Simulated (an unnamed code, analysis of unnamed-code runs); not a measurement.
# Calculated records

**A hop of Mg in MgH2 (P4_2/mnm), charge 0**

The cell holds 71 atoms: 23 Mg and 48 H. Cell: a = 8.970 Å, b = 8.970 Å, c = 8.990 Å, α = 90.0°, β = 90.0°, γ = 90.0°. It derives from MgH2 (space group P4_2/mnm). Nearest the centre at fractional (0.625, 0.625, 0.583): H70 at 1.11 Å, Mg61 at 1.25 Å, H15 at 1.82 Å, H28 at 2.23 Å, H65 at 2.25 Å, H48 at 2.46 Å, H66 at 2.48 Å, H64 at 2.76 Å.

| Property | Result |
| --- | --- |
| method | plane-wave PAW DFT, r2SCAN; relaxation of all atoms of a defect supercell (and 2 further levels or steps) |
| program | unnamed code |
| settings of one run | cutoff 500 eV, 1×1×1 k-mesh, smearing width 0.01 eV, hop length ideal 3.50749 Å, PAW set soft 2 |
| cost | 5 runs, 11 min in all on 8 threads of Arm Neoverse V2, shared host (the runs of this entry) |
| notes | One k-point samples the zone, so gaps and level spacings can miss the band edges. With an assumed prefactor of 1e13 per second it gives one hop a second along this one path at about 460 K; whether such hops link up through the crystal wasn’t checked. Limits: one k-point off the zone centre stands for the whole zone; periodic copies of the defect are only 9.0 Å apart. |
| barrier forward | 1.20 eV |
| barrier backward | 0.00 eV |
| end less start | 1.19 eV |
| hop length | 2.35 Å |
| band iterations, as the log counts them | 7 |

The top of the band lies 1.20 eV above the start and 0.00 eV above the end. The ends differ by 1.19 eV, so they aren't like places or like states; the smaller barrier is only the way out of the higher one.

### MgH2 (P4_2/mnm), nudged elastic band: V_Mg hop (3.5 Å) (q = −2)

The cell holds 71 atoms: 23 Mg and 48 H. Its edges and angles: a = 8.970 Å, b = 8.970 Å, c = 8.990 Å, α = 90.0°, β = 90.0°, γ = 90.0°. It derives from MgH2 (space group P4_2/mnm). Nearest the centre at fractional (0.625, 0.625, 0.583): H70 at 0.96 Å, Mg61 at 1.73 Å, H48 at 2.19 Å, H28 at 2.19 Å, H65 at 2.45 Å, H64 at 2.66 Å, H66 at 2.66 Å, Mg67 at 2.68 Å. The cell carries charge −2.

| Property | Result |
| --- | --- |
| method | plane-wave PAW DFT, r2SCAN; relaxation of all atoms of a defect supercell at fixed charge in a uniform background (and 1 further level or step) |
| program | unnamed code |
| settings of one run | cutoff 500 eV, 1×1×1 k-mesh, hop length ideal 3.50749 Å, PAW set soft 2 |
| cost | 3 runs, 5.9 min in all on 8 threads of Arm Neoverse V2, shared host (the runs of this entry) |
| notes | The cell carries charge −2 in a uniform background. One k-point samples the zone, so gaps and level spacings can miss the band edges. |
| barrier forward | 0.97 eV |
| barrier backward | 0.98 eV |
| end less start | -0.01 eV |
| hop length | 3.41 Å |
| band iterations, as the log counts them | 7 |

The top of the band lies 0.97 eV above the start and 0.98 eV above the end. With an assumed prefactor of 1e13 per second it gives one hop a second along this one path at about 380 K; whether such hops link up through the crystal wasn't checked.

[Hosts, paths, dates, database ids (printed as entryN), source tags and the programs' standing remarks are cut or masked in the printed files.]
